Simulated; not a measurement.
**ZrBrN (Pmmn): the host for defect calculations**

Before any defect goes in: ZrBrN (Pmmn) at rest, and how it screens a charge.

Calculated with an electronic-structure code; plane-wave PAW DFT, PBEsol; relaxation of the host's cell and atoms, in the first sound run; inputs show where later runs differ.

**1. The starting structure**

It takes space group Pmmn (No. 59, orthorhombic). The conventional cell has a = 3.620 Å, b = 4.119 Å, c = 9.022 Å, α = 90.00°, β = 90.00°, γ = 90.00°. Zr has 4 N at 2.15 Å and 2 Br at 2.77 Å nearest. Nearest to Br lie 2 Zr at 2.77 Å. N has 4 Zr at 2.15 Å nearest. Farther neighbours and most contacts between anions are not listed.

**2. Host cell relaxation**

Cell and atoms are relaxed together, until forces and stress fall under their thresholds.

Input file cell/input.yaml:

```yaml
crystal:
  lattice:
    - [3.6197378, 0.0, 0.0]
    - [0.0, 4.1192917, 0.0]
    - [0.0, 0.0, 9.0223869]
  atoms:
    - { symbol: Zr, position: [0.0, 0.5, 0.0980058] }
    - { symbol: Zr, position: [0.5, 0.0, 0.9019942] }
    - { symbol: Br, position: [0.0, 0.0, 0.67014032] }
    - { symbol: Br, position: [0.5, 0.5, 0.32985968] }
    - { symbol: "N", position: [0.0, 0.0, 0.03051221] }
    - { symbol: "N", position: [0.5, 0.5, 0.96948779] }
basis:
  ecutwfc: 420
  xc_grid: 2
hamiltonian:
  xc: pbesol
kpoints:
  mp_grid: { grid: [8, 7, 3] }
scf:
  occupations: { method: fixed }
  max_iter: 100
relax:
  f_tol: 0.005
  max_steps: 60
  cell: {}
output:
  forces: true
  stress: true
checkpoint:
  write: "../cell.run"
  compress: false
  write_wavefunctions: false
  write_every: 100000
```

Started as:

```
dft run input.yaml --threads 8 --pin off --max-ram 17899MiB --backend cpu --events-out ev --progress --plain --runs-dir out
```

Numbers of over 12 decimals in the logs are rounded to 6 here.

The log of the run:

```text
[... repeated set-up lines and file paths are left out, and long positions are rounded to six places ...]
Engine: dft, aarch64-unknown-linux-gnu
Pseudopotentials: kind: paw
Pseudopotential: Zr, paw, valence charge 12, recommended cutoff 420 eV (normal), Zr.paw
Pseudopotential: Br, paw, valence charge 7, recommended cutoff 420 eV (normal), Br.paw
Pseudopotential: N, paw, valence charge 5, recommended cutoff 420 eV (normal), N.paw
Functional definition: PBEsol
  exchange = pbesol_x
  correlation = pbesol_c
Crystal: 6 atoms, lattice volume = 134.531 Å³
Basis set: ecut = 420 eV, 2623 PW (Γ), exchange–correlation on 50×60×128 points (8 copies of the dense FFT grid, shifted against one another)
Bands: 30, of which v1, the nominal top of the filled ones, is band 24 counted from 1 (23 counted from 0)
Symmetry: 8 space group operations
Space group: Pmmn (ITA 59), of the structure as read, at distance tolerance 5.1e-5 Å
k-points: 40 of 168
Non-local potential: Zr, projectors of the file, l = 0: 3, l = 1: 2, l = 2: 2, l = 3: 2
Non-local potential: Br, projectors of the file, l = 0: 2, l = 1: 2, l = 2: 2
Non-local potential: N, projectors of the file, l = 0: 2, l = 1: 2, l = 2: 1
PAW form: soft (Blöchl's): semilocal exchange-correlation on the pseudo side does not see the compensation charge
PAW frozen core: Zr, regenerated for the run's functional, and the local potential with it (the file was generated under x = pbe(κ = 0.804, μ = 0.219515), c = pbe(β = 0.066725))
PAW frozen core: Br, regenerated for the run's functional, and the local potential with it (the file was generated under x = pbe(κ = 0.804, μ = 0.219515), c = pbe(β = 0.066725))
PAW frozen core: N, regenerated for the run's functional, and the local potential with it (the file was generated under x = pbe(κ = 0.804, μ = 0.219515), c = pbe(β = 0.066725))
PAW one-centre angular grid: Zr, 590 points (default); XC on 64 Gauss nodes
PAW one-centre angular grid: Br, 110 points (default); XC on 64 Gauss nodes
PAW one-centre angular grid: N, 110 points (default); XC on 64 Gauss nodes
Initial density: superposition of atomic densities (neutral atoms: chi_scale 0, normalization atom), corrected by the library's trained network
Initial wavefunctions: pseudopotential atomic-orbital guess
Functional: x = pbesol(κ = 0.804, μ = 0.123457), c = pbesol(β = 0.046)
SCF iter   1: F=—  HF=-14497.384474 eV  |F-HF|=—  |Δ(HF+E_count)|=         —  Δρ=8.74e-3  dr2=1.13e-1  ethr=1.77e-3  ⟨swp⟩=5.0  Hψ=4843  notcnv=0  defer=139
preconditioner: auto → Resta (q_TF=auto, 2.298 Å⁻¹)  ε∞=5.3  [insulator: Δε(μ)=1.593 eV  Ē_g=8.742 eV  n_scr=26 (ndim 8)  ℏωp=18.1 eV  f_vac=0.100  ε∞_Penn≈5.3]
SCF iter   2: F=—  HF=-14497.363882 eV  |F-HF|=—  |Δ(HF+E_count)|=   2.06e-2  Δρ=2.87e-3  dr2=1.01e-2  ethr=2.36e-4  ⟨swp⟩=2.0  Hψ=2160  notcnv=0  defer=160
SCF iter   3: F=—  HF=-14497.362551 eV  |F-HF|=—  |Δ(HF+E_count)|=   1.33e-3  Δρ=1.17e-3  dr2=1.48e-3  ethr=2.10e-5  ⟨swp⟩=2.0  Hψ=1775  notcnv=0  defer=120
automatic band count: iteration 3 solves 29 bands in place of 30: the levels show a gap, and the empty bands left out lie too high to hold charge; the band table lists the bands solved (type scf.n_extra_bands for more)
SCF iter   4: F=—  HF=-14497.362868 eV  |F-HF|=—  |Δ(HF+E_count)|=   3.17e-4  Δρ=2.52e-4  dr2=7.80e-5  ethr=3.08e-6  ⟨swp⟩=3.0  Hψ=2391  notcnv=0  defer=120
SCF iter   5: F=—  HF=-14497.362918 eV  |F-HF|=—  |Δ(HF+E_count)|=   4.97e-5  Δρ=9.90e-5  dr2=1.68e-5  ethr=1.63e-7  ⟨swp⟩=2.0  Hψ=1692  notcnv=0  defer=28
SCF iter   6: F=—  HF=-14497.362917 eV  |F-HF|=—  |Δ(HF+E_count)|=   6.19e-7  Δρ=2.77e-5  dr2=1.21e-6  ethr=3.51e-8  ⟨swp⟩=2.0  Hψ=1676  notcnv=0  defer=28
SCF iter   7: F=—  HF=-14497.362918 eV  |F-HF|=—  |Δ(HF+E_count)|=   4.33e-7  Δρ=6.29e-6  dr2=1.31e-7  ethr=2.51e-9  ⟨swp⟩=2.0  Hψ=1694  notcnv=0  defer=28
SCF iter   8: F=-14497.362918 eV  HF=-14497.362918 eV  |F-HF|=8.57e-9  |Δ(HF+E_count)|=   6.37e-8  Δρ=1.97e-6  dr2=8.29e-9  ethr=2.08e-10  ⟨swp⟩=5.0  Hψ=4277  notcnv=0
SCF 1 converged in 8 iterations: F = -14497.362918 eV  dr2 = 8.29e-9
  greatest PAW one-centre occupation: 0.996 electrons in one spin orbital (limit 2), on the Zr atom at site 1 (counted from 0), in its partial waves of l = 0
relax step   1: F+E_penalty+E_count = -14497.36291785 eV  Δ(F+E_penalty+E_count) = +0.000e0 eV  max|allowed force component| = 2.350e-1 eV/Å  Δτ_max = 0.0000 Å  P = -2.153 GPa  Ω = 134.531 Å³  (8 SCF iters, dr2 threshold 1.00e-7 eV, accepted)
[... the SCF cycles and remarks between the steps are left out from here to the last step ...]
relax step   2: F+E_penalty+E_count = -14497.37991465 eV  Δ(F+E_penalty+E_count) = -1.700e-2 eV  max|allowed force component| = 1.435e-1 eV/Å  Δτ_max = 0.0448 Å  P = +0.999 GPa  Ω = 132.269 Å³  energy of the carried Pulay correction = +2.154e-3 eV  (7 SCF iters, dr2 threshold 6.00e-7 eV, accepted)
relax step   3: F+E_penalty+E_count = -14497.38476102 eV  Δ(F+E_penalty+E_count) = -4.846e-3 eV  max|allowed force component| = 1.874e-2 eV/Å  Δτ_max = 0.0284 Å  P = -0.020 GPa  Ω = 132.450 Å³  energy of the carried Pulay correction = +1.980e-3 eV  (6 SCF iters, dr2 threshold 6.00e-7 eV, accepted)
relax step   4: F+E_penalty+E_count = -14497.38469437 eV  Δ(F+E_penalty+E_count) = +6.664e-5 eV  max|allowed force component| = 6.560e-3 eV/Å  Δτ_max = 0.0059 Å  P = -0.038 GPa  Ω = 132.697 Å³  energy of the carried Pulay correction = +1.744e-3 eV  (6 SCF iters, dr2 threshold 5.92e-8 eV, accepted)
relax step   5: F+E_penalty+E_count = -14497.38476744 eV  Δ(F+E_penalty+E_count) = -7.307e-5 eV  max|allowed force component| = 5.671e-4 eV/Å  Δτ_max = 0.0007 Å  P = -0.000 GPa  Ω = 132.639 Å³  energy of the carried Pulay correction = +1.799e-3 eV  (5 SCF iters, dr2 threshold 1.32e-8 eV, accepted)
Basis set: ecut = 420 eV, 2585 PW (Γ), exchange–correlation on 48×60×128 points (8 copies of the dense FFT grid, shifted against one another)
Initial wavefunctions: pseudopotential atomic-orbital guess (no wavefunctions were taken with the density)
iter 1 solved again at ethr=1.64e-7 eV; its pass at ethr=3.10e-3 eV (dr2=7.87e-5 eV) is discarded
SCF iter   1: F=—  HF=-14497.383030 eV  |F-HF|=—  |Δ(HF+E_count)|=         —  Δρ=4.32e-5  dr2=3.61e-7  ethr=1.64e-7  ⟨swp⟩=4.0  Hψ=8845  notcnv=0  defer=160
SCF iter   2: F=—  HF=-14497.383081 eV  |F-HF|=—  |Δ(HF+E_count)|=   5.09e-5  Δρ=2.20e-5  dr2=1.17e-7  ethr=7.51e-10  ⟨swp⟩=2.9  Hψ=2024  notcnv=0  defer=147
SCF iter   3: F=—  HF=-14497.383081 eV  |F-HF|=—  |Δ(HF+E_count)|=   1.56e-7  Δρ=9.50e-6  dr2=1.60e-8  ethr=2.43e-10  ⟨swp⟩=2.0  Hψ=1634  notcnv=0  defer=147
SCF iter   4: F=—  HF=-14497.383081 eV  |F-HF|=—  |Δ(HF+E_count)|=   3.72e-8  Δρ=4.98e-7  dr2=2.98e-10  ethr=3.34e-11  ⟨swp⟩=2.0  Hψ=1688  notcnv=0  defer=147
SCF iter   5: F=—  HF=-14497.383081 eV  |F-HF|=—  |Δ(HF+E_count)|=  1.58e-10  Δρ=1.51e-7  dr2=6.08e-11  ethr=1.00e-12  ⟨swp⟩=5.8  Hψ=4997  notcnv=0
SCF iter   6: F=-14497.383081 eV  HF=-14497.383081 eV  |F-HF|=1.27e-11  |Δ(HF+E_count)|=  5.09e-11  Δρ=4.69e-8  dr2=4.45e-12  ethr=1.00e-12  ⟨swp⟩=5.0  Hψ=3914  notcnv=0
SCF 6 converged in 6 iterations: F = -14497.383081 eV  dr2 = 4.45e-12
relax step   6: F+E_penalty+E_count = -14497.38308108 eV  Δ(F+E_penalty+E_count) = +1.686e-3 eV  max|allowed force component| = 3.588e-4 eV/Å  Δτ_max = 0.0000 Å  P = -0.015 GPa  Ω = 132.639 Å³  stress off target by 2.38e-2 GPa  SCF on the basis re-selected at this cell (its energy is not comparable with the rows above)  (6 SCF iters)
basis re-selected at this cell: Δ(F+E_penalty+E_count) = +1.686e-3 eV, ΔP = -0.015 GPa vs the last step (what re-selecting the basis moved, of the pressure what is left beyond the Pulay correction that the steps carried, after the strain that the cell walked [...]
SCF converged after 6 iterations
Free energy (F): -14497.383081 eV
Harris-Foulkes:  -14497.383081 eV  (|F-HF|=1.27e-11)
Internal energy: -14497.383081 eV  (E = F + TS)
E sigma→0 (E₀):  -14497.383081 eV
Fermi energy:    5.940771 eV
--- Per-component energies (eV) ---
  E_band       = -388.591069
  E_kinetic    = 1197.589752
  E_local      = -4869.692332  (includes V_loc(G=0)·N_el)
  E_nonlocal   = 390.529189
  E_hartree    = 1929.474351
  E_xc         = -965.740855
  E_vxc        = -743.821558  (∫ρ·V_xc dr)
  E_paw        = -10448.883502  (= ΣΔE_a)
  E_vpaw       = -222.144978  (= ΣTr[D̂ρ^β])
  E_aug_tail   = 0.000233  (compensation charges beyond the density's cutoff)
  E_ewald      = -1731.232096
  E_core_change = 0.572179  (= ΣΔE_core)
  E_smearing   = -0.000000  (= −TS)
  E_closure    = -0.000000  (closes the sum)
  Σ components = -14497.383081   (vs F -14497.383081, Δ=0.00e0)
--- Forces (eV/Å), atoms counted from 1 ---
  atom   1  Zr     0.00000000     0.00000000     0.00035878
  atom   2  Zr    -0.00000000    -0.00000000    -0.00035878
  atom   3  Br    -0.00000000    -0.00000000    -0.00007362
  atom   4  Br     0.00000000     0.00000000     0.00007362
  atom   5  N      0.00000000     0.00000000    -0.00028383
  atom   6  N     -0.00000000    -0.00000000     0.00028383
  max |Σ_I F_I| component: 0.00e0 eV/Å
--- Stress (GPa, compression-positive) ---
       -0.023752       0.000000      -0.000000
        0.000000      -0.017855       0.000000
       -0.000000      -0.000000      -0.004214
  P = ⅓ Tr σ = -0.0153 GPa (-0.153 kbar)
--- Relaxed structure (5 steps of the walk, 5 accepted, 1 SCFs on fresh bases) ---
  F+E_penalty+E_count = -14497.38308108 eV   max|allowed force component| = 3.588e-4 eV/Å   (the final SCF, on the basis selected at the relaxed cell)
  cell:  # Å, volume = 132.6386 Å³
    - [3.586426, 0, 0]
    - [0, 4.102387, 0]
    - [0, 0, 9.015117]
  atoms:
    - { symbol: Zr, position: [0, 0.5, 0.097020] }
    - { symbol: Zr, position: [0.5, 0, 0.902980] }
    - { symbol: Br, position: [0, 0, 0.672533] }
    - { symbol: Br, position: [0.5, 0.5, 0.327467] }
    - { symbol: N, position: [0, 0, 0.031397] }
    - { symbol: N, position: [0.5, 0.5, 0.968603] }
```

Run time: 8.4 s. Hardware: 8 threads of Arm Neoverse V1, shared host; peak memory 0.64 GiB.

The steps of the relaxation:

```csv
step,energy less that of the first step (eV),largest force component (eV/Å),pressure (GPa),volume (Å³)
1,0.0000,0.2350,-2.15,134.53
2,-0.0170,0.1435,1.00,132.27
3,-0.0218,0.0187,-0.02,132.45
4,-0.0218,0.0066,-0.04,132.70
5,-0.0218,0.0006,0.00,132.64
6*,-0.0202,0.0004,-0.02,132.64
```

Relaxation steps marked * repeat the geometry before them on a plane-wave basis chosen anew for their cell, so energy and pressure can jump there.

The run keeps the 8 symmetry operations that it works with, so distortions that break them were not tested.

```csv
"conventional cell, symmetrised",before,after,change
a (Å),3.620,3.586,-0.9 %
b (Å),4.119,4.102,-0.4 %
c (Å),9.022,9.015,-0.1 %
volume (Å³/atom),22.42,22.11,-1.4 %
```

The atoms that moved most (Å, as changes of fractional coordinates times the final cell):

```csv
atom,dx,dy,dz,length
Br4,0.000,0.000,-0.022,0.022
Br3,0.000,0.000,0.022,0.022
Zr1,0.000,0.000,-0.009,0.009
Zr2,0.000,0.000,0.009,0.009
N5,0.000,0.000,0.008,0.008
N6,0.000,0.000,-0.008,0.008
```

The relaxed structure:

```
Zr Br N
1.0
     3.58643    0.00000    0.00000
     0.00000    4.10239    0.00000
     0.00000    0.00000    9.01512
Zr Br N
2 2 2
Direct
  0.00000 0.50000 0.09702
  0.50000 0.00000 0.90298
  0.00000 0.00000 0.67253
  0.50000 0.50000 0.32747
  0.00000 0.00000 0.03140
  0.50000 0.50000 0.96860
```

This step gave:

```yaml
pressure: -0.01527 GPa
```

The relaxation ends with a largest force component of 3.6e-4 eV/Å and a pressure of -0.02 GPa.

**3. Dielectric tensors of the host**

The response to a uniform electric field gives the electronic dielectric tensor.

This step: plane-wave PAW DFPT, PBEsol; dielectric tensors, Born charges and zone-centre modes of the host.

Input file eps/input.yaml:

```yaml
crystal:
  lattice:
    - [3.5864259676, 0.0, 0.0]
    - [0.0, 4.1023868236, 0.0]
    - [0.0, 0.0, 9.0151173924]
  atoms:
    - { symbol: Zr, position: [0.0, 0.5, 0.0970203053] }
    - { symbol: Zr, position: [0.5, 0.0, 0.9029796947] }
    - { symbol: Br, position: [0.0, 0.0, 0.6725332531] }
    - { symbol: Br, position: [0.5, 0.5, 0.3274667469] }
    - { symbol: "N", position: [0.0, 0.0, 0.0313968663] }
    - { symbol: "N", position: [0.5, 0.5, 0.9686031337] }
basis:
  ecutwfc: 420
hamiltonian:
  xc: pbesol
kpoints:
  mp_grid: { grid: [7, 6, 3] }
scf:
  occupations: { method: fixed }
  max_iter: 100
phonons:
  method: dfpt
  dielectric: true
  rigid_motions: translations
```

The log of the run:

```text
[...]
Crystal: 6 atoms, lattice volume = 132.639 Å³
Basis set: ecut = 420 eV, 2585 PW (Γ), exchange–correlation on 48×60×128 points (8 copies of the dense FFT grid, shifted against one another)
Bands: 30, of which v1, the nominal top of the filled ones, is band 24 counted from 1 (23 counted from 0)
Symmetry: 8 space group operations
k-points: 64 of 126 (irreducible under 1 space group operation, time reversal used)
[...]
SCF iter   1: F=—  HF=-14497.404324 eV  |F-HF|=—  |Δ(HF+E_count)|=         —  Δρ=8.76e-3  dr2=1.12e-1  ethr=1.77e-3  ⟨swp⟩=5.0  Hψ=7802  notcnv=0  defer=211
[...]
SCF iter  10: F=-14497.382689 eV  HF=-14497.382689 eV  |F-HF|=1.82e-11  |Δ(HF+E_count)|=  2.53e-10  Δρ=8.87e-8  dr2=1.39e-11  ethr=1.00e-12  ⟨swp⟩=15.2  Hψ=12899  notcnv=0
SCF 1 converged in 10 iterations: F = -14497.382689 eV  dr2 = 1.39e-11
[...]
NSCF: frozen V_eff on 6 k-points
DFPT response loops at Γ: preconditioner auto → Resta (q_TF=auto, 2.303 Å⁻¹)  ε∞=5.9 (no band partly filled); β = 1.00, the filter's whole step (`scf.mixing.beta` (0.50) is not read by the response loops at its default; [...]
── the response to a field inside a basis, on 10×8×4 k-points: an SCF that follows is theirs, and a resumed run solves both again ──
Bands: 25, of which v1, the nominal top of the filled ones, is band 24 counted from 1 (23 counted from 0)
k-points: 40 of 320
[...]
Eigensolver: Dense (40 Hₖ)
SCF iter   1: F=—  HF=-14497.362432 eV  |F-HF|=—  |Δ(HF+E_count)|=         —  Δρ=1.52e-4  dr2=8.19e-6  ethr=1.00e-1
[...]
SCF iter   4: F=-14497.362440 eV  HF=-14497.362440 eV  |F-HF|=1.79e-8  |Δ(HF+E_count)|=   3.93e-8  Δρ=4.29e-6  dr2=2.90e-8  ethr=1.61e-9
SCF 1 converged in 4 iterations: F = -14497.362440 eV  dr2 = 2.90e-8
[...]
WARN: field response: ε∞ stands inside a basis, on 10×8×4 points; [...]
SCF converged after 10 iterations
Free energy (F): -14497.382689 eV
[...]
Internal energy: -14497.382689 eV  (E = F + TS)
E sigma→0 (E₀):  -14497.382689 eV
Fermi energy:    5.940865 eV
[...]
--- Band table (eV; the first three rows and the last of 64) ---
[...]
[... further k-points left out ...]
--- Phonons (Γ-DFPT): 9 representative perturbations + reference, on 64 of 126 k-points (Σ response iterations 30) ---
  k mesh reduced under 1 symmetry operation, with k and −k counted as one. Each operation leaves every solved perturbation unchanged. A smaller set is not considered because the run solves the response to a homogeneous field
  ASR residual: 3.862e-5 → 0.000e0 eV/Å²; symmetrization residual: 1.705e-5 eV/Å²
  ASR residual per site (eV/Å²): 3.54e-5 3.54e-5 3.86e-5 3.86e-5 3.63e-5 3.63e-5
  Γ frequencies (cm⁻¹): 0.00 0.00 0.00 44.52 55.64 87.36 111.26 136.59 178.04 197.22 217.69 299.65 387.18 431.94 432.03 583.81 607.50 643.42
  ε∞ (high-frequency dielectric tensor):
        6.815361     0.000000    -0.000000
        0.000000     6.014659     0.000000
       -0.000000     0.000000     3.887869
  ε⁰ (static dielectric tensor: ions relaxed, cell fixed):
       25.606447     0.000000     0.000000
        0.000000    16.292006     0.000000
        0.000000     0.000000     4.584623
  ε⁰ − ε∞ (ionic part):
       18.791086     0.000000     0.000000
        0.000000    10.277347     0.000000
        0.000000     0.000000     0.696754
  softest optical mode at Γ: 44.52 cm⁻¹; the repairs (sum rule, projections) moved no ω² at Γ by more than (2.58 cm⁻¹)²
  Born effective charges Z* (e; rows j = field, columns β = displacement):
    site 0:
         6.49076    0.00000   -0.00000
         0.00000    5.64688    0.00000
        -0.00000    0.00000    2.25435
    site 1:
         6.49076    0.00000   -0.00000
         0.00000    5.64688    0.00000
        -0.00000    0.00000    2.25435
    site 2:
        -1.80443    0.00000   -0.00000
         0.00000   -0.37194   -0.00000
        -0.00000   -0.00000   -0.92836
    site 3:
        -1.80443    0.00000   -0.00000
         0.00000   -0.37194   -0.00000
        -0.00000   -0.00000   -0.92836
    site 4:
        -4.68633   -0.00000    0.00000
        -0.00000   -5.27494   -0.00000
         0.00000   -0.00000   -1.32599
    site 5:
        -4.68633   -0.00000    0.00000
        -0.00000   -5.27494   -0.00000
         0.00000   -0.00000   -1.32599
  Z* charge neutrality: 7.546e-3 e pre-enforcement
  solved inside a basis spanned on kpoints, on 10×8×4 k-points, its susceptibility summed on 12×10×4: ε∞ is read to err by 3.4e-2, Z* by 4.7e-2 e (field_mesh: kpoints solves on kpoints); Z* is corrected for what the basis lacks
  optical modes at Γ without the LO–TO term, one row a degenerate level:
      ω (cm⁻¹)  modes    IR ((D/Å)²/amu)
         44.52      1             0.0000
         55.64      1             0.1927
         87.36      1             0.0000
        111.26      1             7.1680
        136.59      1             0.0000
        178.04      1             0.0000
        197.22      1             0.0000
        217.69      1             0.9541
        299.65      1             0.0000
        387.18      1            88.3679
        431.94      1             0.0000
        432.03      1           107.6766
        583.81      1             7.9062
[...]
optical modes at Γ + LO–TO along q̂ = [1.0000, 0.0000, 0.0000]:
      ω (cm⁻¹)  modes    IR ((D/Å)²/amu)
[...]
optical modes at Γ + LO–TO along q̂ = [0.0000, 1.0000, 0.0000]:
      ω (cm⁻¹)  modes    IR ((D/Å)²/amu)
[...]
optical modes at Γ + LO–TO along q̂ = [0.0000, 0.0000, 1.0000]:
      ω (cm⁻¹)  modes    IR ((D/Å)²/amu)
[...]
111.26      1             7.1680
        136.59      1             0.0000
        178.04      1             0.0000
        197.22      1             0.0000
        225.68      1             0.7695
        299.65      1             0.0000
        387.18      1            88.3679
        431.94      1             0.0000
        432.03      1           107.6766
        607.50      1             0.0000
        611.50      1             8.0908
        643.42      1             0.0000
```

The job ended after 71 s (8 threads; peak memory 1.5 GiB).

In the SCF lines HF is the Harris–Foulkes energy and dr2 the Hartree energy of the density residual, in eV; the loop may stop once dr2 is under the threshold and the program's other checks hold. Hψ counts applications of the Hamiltonian.

Electronic dielectric tensor:

```
6.82 0.00 0.00
0.00 6.01 0.00
0.00 0.00 3.89
```

Static dielectric tensor:

```
25.61  0.00  0.00
 0.00 16.29  0.00
 0.00  0.00  4.58
```

The principal values of the electronic dielectric tensor are 3.89, 6.01 and 6.82. The principal values of the static dielectric tensor are 4.58, 16.29 and 25.61.

(Part 1 of 3 ends here.)

[Logs are printed without paths, hosts, clocks, repeated set-up lines and the standing remarks that a program may print on its own settings, such as how far it seeks lower states.]

[Hosts, paths, dates, database ids (printed as entryN), source tags and the programs' standing remarks are cut or masked in the printed files.]

[Runs of the host that timed out are not shown.]

[For some hosts the program warned that the k-mesh of the response run may be too coarse for force constants and the static dielectric constant; such warnings are not always shown.]
